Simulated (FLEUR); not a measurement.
# EuO: orders along a scan of the volume, part 2 of 2

Wanted: the trend of the moments of EuO with the volume.

FLEUR MaX-R8.1; PBE with U = 6 eV on Eu f; all-electron FLAPW, Dirac cores, scalar-relativistic bands.

So far, largest spin moment in the muffin-tin sphere (μB): step 2 (factor 1, start ferro +) 6.95; step 3 (factor 1, start antiferro q=(0,1/2,1/2) +-) 6.92.

## 4. Factor 1.12, start ferro +

The farthest finished point is shown in full.

The k list default-1 (kpts.xml, not shown) is a Γ-centred 8×8×8 mesh.

Contents of inp.xml:

```
<?xml version="1.0" encoding="UTF-8" standalone="no"?>
<fleurInput fleurInputVersion="0.39">
   <comment>
      EuO
   </comment>
   <calculationSetup>
      <cutoffs Kmax="3.66" Gmax="11.0" GmaxXC="11.0" numbands="0"/>
      <scfLoop itmax="110" minDistance="0.0001" maxIterBroyd="15" imix="Anderson" alpha="0.05" precondParam="0.0" spinf="2.0" sdNocoIR="T"/>
      <coreElectrons ctail="T" frcor="F" kcrel="0" coretail_lmax="0"/>
      <xcFunctional name="pbe" relativisticCorrections="F"/>
      <magnetism jspins="2"/>
      <soc l_soc="F" theta="0.0" phi="0.0" spav="F"/>
      <expertModes spex="0" secvar="F"/>
      <geometryOptimization l_f="F" forcealpha="1.0" forcemix="BFGS" epsdisp="0.00001" epsforce="0.00001"/>
      <ldaU l_linMix="F" mixParam="0.05" spinf="1.0"/>
   </calculationSetup>
   <cell>
      <bzIntegration valenceElectrons="23.0" mode="hist" fermiSmearingEnergy="0.00183747">
         <kPointListSelection listName="default-1"/>
         <xi:include xmlns:xi="http://www.w3.org/2001/XInclude" href="kpts.xml"> </xi:include>
      </bzIntegration>
      <xi:include xmlns:xi="http://www.w3.org/2001/XInclude" href="sym.xml"> </xi:include>
      <bulkLattice scale="1.0">
         <bravaisMatrix>
            <row-1>    0.0000000000000000     5.0473961955122313     5.0473961955122313</row-1>
            <row-2>    5.0473961955122313     0.0000000000000000     5.0473961955122313</row-2>
            <row-3>    5.0473961955122313     5.0473961955122313     0.0000000000000000</row-3>
         </bravaisMatrix>
      </bulkLattice>
   </cell>
   <atomSpecies>
      <species name="Europium (7.000" element="Eu" atomicNumber="63">
         <mtSphere radius="2.8" gridPoints="925" logIncrement="0.014"/>
         <atomicCutoffs lmax="10" lnonsphr="8"/>
         <electronConfig flipSpins="F">
            <coreConfig>(1s1/2) (2s1/2) (2p1/2) (2p3/2) (3s1/2) (3p1/2) (3p3/2) (4s1/2) (3d3/2) (3d5/2) (4p1/2) (4p3/2) (4d3/2) (4d5/2)</coreConfig>
            <valenceConfig>(5s1/2) (5p1/2) (5p3/2) (6s1/2) (4f5/2) (4f7/2)</valenceConfig>
            <stateOccupation state="(4f5/2)" spinUp="3.0" spinDown="0.0"/>
            <stateOccupation state="(4f7/2)" spinUp="4.0" spinDown="0.0"/>
         </electronConfig>
         <energyParameters s="6" p="6" d="5" f="4"/>
         <ldaU l="3" U="6.0" J="0.0" l_amf="F"/>
         <lo type="SCLO" l="0" n="5" eDeriv="0"/>
         <lo type="SCLO" l="1" n="5" eDeriv="0"/>
      </species>
      <species name="Oxygen (O)" element="O" atomicNumber="8">
         <mtSphere radius="1.64" gridPoints="543" logIncrement="0.02"/>
         <atomicCutoffs lmax="6" lnonsphr="4"/>
         <electronConfig flipSpins="F">
            <coreConfig>(1s1/2)</coreConfig>
            <valenceConfig>(2s1/2) (2p1/2) (2p3/2)</valenceConfig>
            <stateOccupation state="(2p1/2)" spinUp="0.666667" spinDown="0.666667"/>
            <stateOccupation state="(2p3/2)" spinUp="1.333333" spinDown="1.333333"/>
         </electronConfig>
         <energyParameters s="2" p="2" d="3" f="4"/>
      </species>
   </atomSpecies>
   <atomGroups>
      <atomGroup species="Europium (7.000">
         <relPos label="                   1">.0000000000 .0000000000 .0000000000</relPos>
         <force calculate="T" relaxXYZ="TTT"/>
      </atomGroup>
      <atomGroup species="Oxygen (O)">
         <relPos label="                   2">1.000/2.000 1.000/2.000 1.000/2.000</relPos>
         <force calculate="T" relaxXYZ="TTT"/>
      </atomGroup>
   </atomGroups>
   <output dos="F" band="F" slice="F">
      <bandDOS minEnergy="-.5*Htr" maxEnergy="0.5*Htr" sigma="0.015" storeEVData="T"/>
      <plotting iplot="0" polar="F">
         <plot TwoD="T" vec1="  1.0  0.0  0.0" vec2="  0.0  1.0  0.0" vec3="  0.0  0.0  1.0" zero="  0.0  0.0  0.0" file="plot"/>
      </plotting>
      <moessbauerParams electricFieldGradient="F" isomerShift="F" coreHyperfine="F" valenceHyperfine="F"/>
   </output>
</fleurInput>
```

Contents of crystal.txt:

```
EuO
&input film=F cartesian=F /
0.00000000000  2.67096704110  2.67096704110
2.67096704110  0.00000000000  2.67096704110
2.67096704110  2.67096704110  0.00000000000
1.8897261246
1.0 1.0 1.0

2
63 0.00000000000  0.00000000000  0.00000000000 : 7.000
8 0.50000000000  0.50000000000  0.50000000000

&kpt div1=8 div2=8 div3=8 gamma=T /
```

Launch:

```console
> OMP_NUM_THREADS=1 inpgen -f crystal.txt > inpgen.log  # inp.xml is then edited as shown
> OMP_NUM_THREADS=1 mpirun -n 4 fleur_MPI > fleur.log
```

What it wrote:

```text
[banner, memory and clock lines left out]
Welcome to FLEUR        (www.flapw.de)
      MaX-Release 8.1          (www.max-centre.eu)

 ========== k-point set info ==========
 Selected k-point list: default-1
 k-point list type: mesh
 0 x 0 x 0
 Number of k points: 32

 [... set-up left out ...]
 Iteration:     1   Distance:      18.68051262 me/bohr^3
 Iteration:     2   Distance:      15.33198401 me/bohr^3
 Iteration:     3   Distance:       6.06119294 me/bohr^3
 Iteration:     4   Distance:       5.60418000 me/bohr^3
 Iteration:     5   Distance:       5.04967581 me/bohr^3
[...]
[... left out ...]
            <freeEnergy value="-10927.8409228597"/>
            <extrapolationTo0K value="-10927.8409228597"/>
         </totalEnergy>
         [... left out ...]
         <ldaUDensityMatrixConvergence>
            <distance spin="1" distance="0.000000"/>
            <distance spin="2" distance="0.000000"/>
         </ldaUDensityMatrixConvergence>
         <densityConvergence units="me/bohr^3">
            <chargeDensity spin="1" distance="0.0000466913"/>
            <chargeDensity spin="2" distance="0.0000234432"/>
            <overallChargeDensity distance="0.0000533942"/>
            <spinDensity distance="0.0000510722"/>
         </densityConvergence>
      </iteration>
```

Elapsed: 12 s, on 4 MPI ranks of Arm Neoverse V2, shared host; peak memory 0.23 GiB.

Spin moment in the muffin-tin sphere by atom:

```csv
atom,spin moment in the muffin-tin sphere (μB)
Eu1,6.96
O2,-0.09
```

Numbers from this step:

```
free energy                                                       : -297361.7002 eV
program's band gap on this mesh (in a metal only a level spacing) : 0.8536 eV
magnetization                                                     : 7 μB
final state                                                       : ferromagnetic, with opposed induced moments
```

After 19 cycles the largest moment stands at 6.96 μB.

## 5. Factor 1.12, start antiferro q=(0,1/2,1/2) +-

The k list default-1 (kpts.xml, not shown) is a Γ-centred 8×4×8 mesh.

inp.xml: that of step 4 with these lines changed.

```diff
@@ -17,3 +17,3 @@
    <cell>
-      <bzIntegration valenceElectrons="23.0" mode="hist" fermiSmearingEnergy="0.00183747">
+      <bzIntegration valenceElectrons="46.0" mode="hist" fermiSmearingEnergy="0.00183747">
          <kPointListSelection listName="default-1"/>
@@ -24,5 +24,5 @@
          <bravaisMatrix>
-            <row-1>    0.0000000000000000     5.0473961955122313     5.0473961955122313</row-1>
-            <row-2>    5.0473961955122313     0.0000000000000000     5.0473961955122313</row-2>
-            <row-3>    5.0473961955122313     5.0473961955122313     0.0000000000000000</row-3>
+            <row-1>    0.0000000000000000     5.0473961954366429     5.0473961954933344</row-1>
+            <row-2>   10.0947923908543871    -0.0000000000377945    10.0947923909110795</row-2>
+            <row-3>   10.0947923908354902     5.0473961954744366     5.0473961954744366</row-3>
          </bravaisMatrix>
@@ -39,2 +39,16 @@
             <stateOccupation state="(4f7/2)" spinUp="4.0" spinDown="0.0"/>
+         </electronConfig>
+         <energyParameters s="6" p="6" d="5" f="4"/>
+         <ldaU l="3" U="6.0" J="0.0" l_amf="F"/>
+         <lo type="SCLO" l="0" n="5" eDeriv="0"/>
+         <lo type="SCLO" l="1" n="5" eDeriv="0"/>
+      </species>
+      <species name="Europium (-7.000" element="Eu" atomicNumber="63">
+         <mtSphere radius="2.8" gridPoints="925" logIncrement="0.014"/>
+         <atomicCutoffs lmax="10" lnonsphr="8"/>
+         <electronConfig flipSpins="F">
+            <coreConfig>(1s1/2) (2s1/2) (2p1/2) (2p3/2) (3s1/2) (3p1/2) (3p3/2) (4s1/2) (3d3/2) (3d5/2) (4p1/2) (4p3/2) (4d3/2) (4d5/2)</coreConfig>
+            <valenceConfig>(5s1/2) (5p1/2) (5p3/2) (6s1/2) (4f5/2) (4f7/2)</valenceConfig>
+            <stateOccupation state="(4f5/2)" spinUp="0.0" spinDown="3.0"/>
+            <stateOccupation state="(4f7/2)" spinUp="0.0" spinDown="4.0"/>
          </electronConfig>
@@ -62,4 +76,12 @@
       </atomGroup>
+      <atomGroup species="Europium (-7.000">
+         <relPos label="                   2">.0000000000 1.000/2.000 .0000000000</relPos>
+         <force calculate="T" relaxXYZ="TTT"/>
+      </atomGroup>
       <atomGroup species="Oxygen (O)">
-         <relPos label="                   2">1.000/2.000 1.000/2.000 1.000/2.000</relPos>
+         <relPos label="                   3">1.000/2.000 .0000000000 1.000/2.000</relPos>
+         <force calculate="T" relaxXYZ="TTT"/>
+      </atomGroup>
+      <atomGroup species="Oxygen (O)">
+         <relPos label="                   4">1.000/2.000 1.000/2.000 1.000/2.000</relPos>
          <force calculate="T" relaxXYZ="TTT"/>
```

Contents of crystal.txt:

```
EuO
&input film=F cartesian=F /
0.00000000000  2.67096704106  2.67096704109
5.34193408211  -0.00000000002  5.34193408214
5.34193408210  2.67096704108  2.67096704108
1.8897261246
1.0 1.0 1.0

4
63 0.00000000000  0.00000000000  0.00000000000 : 7.000
63 0.00000000000  0.50000000000  0.00000000000 : -7.000
8 0.50000000000  0.00000000000  0.50000000000
8 0.50000000000  0.50000000000  0.50000000000

&kpt div1=8 div2=4 div3=8 gamma=T /
```

What it wrote:

```text
[banner, memory and clock lines left out]
Welcome to FLEUR        (www.flapw.de)
      MaX-Release 8.1          (www.max-centre.eu)

 ========== k-point set info ==========
 Selected k-point list: default-1
 k-point list type: mesh
 0 x 0 x 0
 Number of k points: 80

 [... set-up left out ...]
 Iteration:     1   Distance:      18.66499535 me/bohr^3
 Iteration:     2   Distance:      15.32916502 me/bohr^3
 Iteration:     3   Distance:       6.07462501 me/bohr^3
 Iteration:     4   Distance:       6.06771555 me/bohr^3
 Iteration:     5   Distance:       5.18783609 me/bohr^3
[...]
[... left out ...]
            <freeEnergy value="-21855.6808817475"/>
            <extrapolationTo0K value="-21855.6808817475"/>
         </totalEnergy>
         [... left out ...]
         <ldaUDensityMatrixConvergence>
            <distance spin="1" distance="0.000001"/>
            <distance spin="2" distance="0.000001"/>
         </ldaUDensityMatrixConvergence>
         <densityConvergence units="me/bohr^3">
            <chargeDensity spin="1" distance="0.0000554129"/>
            <chargeDensity spin="2" distance="0.0000553511"/>
            <overallChargeDensity distance="0.0000775722"/>
            <spinDensity distance="0.0000790646"/>
         </densityConvergence>
      </iteration>
```

Wall time 85 s (4 MPI ranks); peak memory 0.43 GiB; 5.7 min of CPU time.

This step gave:

```yaml
free_energy: -594723.3741 eV
program_s_band_gap_on_this_mesh_in_a_metal_only_a_level_spacing: 1.279 eV
magnetization: 0 μB
final_state: antiferromagnetic
largest_moment: 6.941 μB
```

After 19 cycles the largest moment stands at 6.94 μB.

## 6. All points

In all 18 runs were made at the factors 0.88, 0.91, 0.94, 0.97, 1, 1.03, 1.06, 1.09 and 1.12, of which 18 converged. The tables hold the factors at which the parallel start converged, and CPU times count converged runs alone. Differences are of free energies.

Final states:

```csv
volume factor,ferro +,"antiferro q=(0,1/2,1/2) +-",CPU time (s)
0.88,"ferromagnetic, with opposed induced moments",antiferromagnetic,293
0.91,"ferromagnetic, with opposed induced moments",antiferromagnetic,304.2
0.94,"ferromagnetic, with opposed induced moments",antiferromagnetic,297.9
0.97,"ferromagnetic, with opposed induced moments",antiferromagnetic,274
1,"ferromagnetic, with opposed induced moments",antiferromagnetic,332.7
1.03,"ferromagnetic, with opposed induced moments",antiferromagnetic,344.5
1.06,"ferromagnetic, with opposed induced moments",antiferromagnetic,361.4
1.09,"ferromagnetic, with opposed induced moments",antiferromagnetic,369.7
1.12,"ferromagnetic, with opposed induced moments",antiferromagnetic,386
```

Energy over the lowest point, ferro + against volume factor:

```csv
volume factor,"energy over the lowest point, ferro + (meV a primitive cell)"
0.8800,279
0.9100,177
0.9400,94.3
0.9700,43.2
1.0000,12.9
1.0300,0
1.0600,2.88
1.0900,28.3
1.1200,57.3
```

The largest sphere moment by volume factor:

```csv
volume factor,ferro + (μB),"antiferro q=(0,1/2,1/2) +- (μB)"
0.8800,6.94,6.89
0.9100,6.94,6.90
0.9400,6.95,6.91
0.9700,6.95,6.92
1.0000,6.95,6.92
1.0300,6.95,6.93
1.0600,6.96,6.93
1.0900,6.96,6.94
1.1200,6.96,6.94
```

The net moment, ferro + stays at 7 μB a primitive cell for volume factor from 0.88 to 1.12.

Energy less that of the parallel start, antiferro q=(0,1/2,1/2) +- against volume factor:

```csv
volume factor,"energy less that of the parallel start, antiferro q=(0,1/2,1/2) +- (meV a seeded atom)"
0.8800,40.1
0.9100,34.8
0.9400,29.7
0.9700,25.2
1.0000,21.9
1.0300,19.1
1.0600,16.8
1.0900,14.8
1.1200,13.1
```

## 7. Outcome

| Property | Result |
| --- | --- |
| largest moment, parallel start | 6.94 μB at 0.88, 6.96 μB at 1.12 |
| net moment, parallel start | 7 to 7 μB a primitive cell |
| start antiferro q=(0,1/2,1/2) +- less the parallel start | +40.1 meV at 0.88, +13.1 meV at 1.12, a seeded atom |

The largest moment of the parallel start goes from 6.94 μB at 0.88 to 6.96 μB at 1.12. Its energy is least at 1.03 of the points run. The start antiferro q=(0,1/2,1/2) +- lies over the parallel start at every point where both finished. The opposed order is one of several, taken for its small cell; another can lie lower, so the scan does not name the ground state. Atoms were not relaxed at any point. The f shell is half filled, so the spin-only picture is fair.

[Logs and program files are shortened in this print: banners, set-up blocks, solver, clock and traceback lines can be left out without a mark of their own.]

[Logs are printed without paths, hosts, clocks, repeated set-up lines and the standing remarks that a program may print on its own settings, such as how far it seeks lower states.]

[Hosts, paths, dates, database ids (printed as entryN), source tags and the programs' standing remarks are cut or masked in the printed files.]

[Where a cell is said to come from a database of computed structures, the database is the Materials Project.]
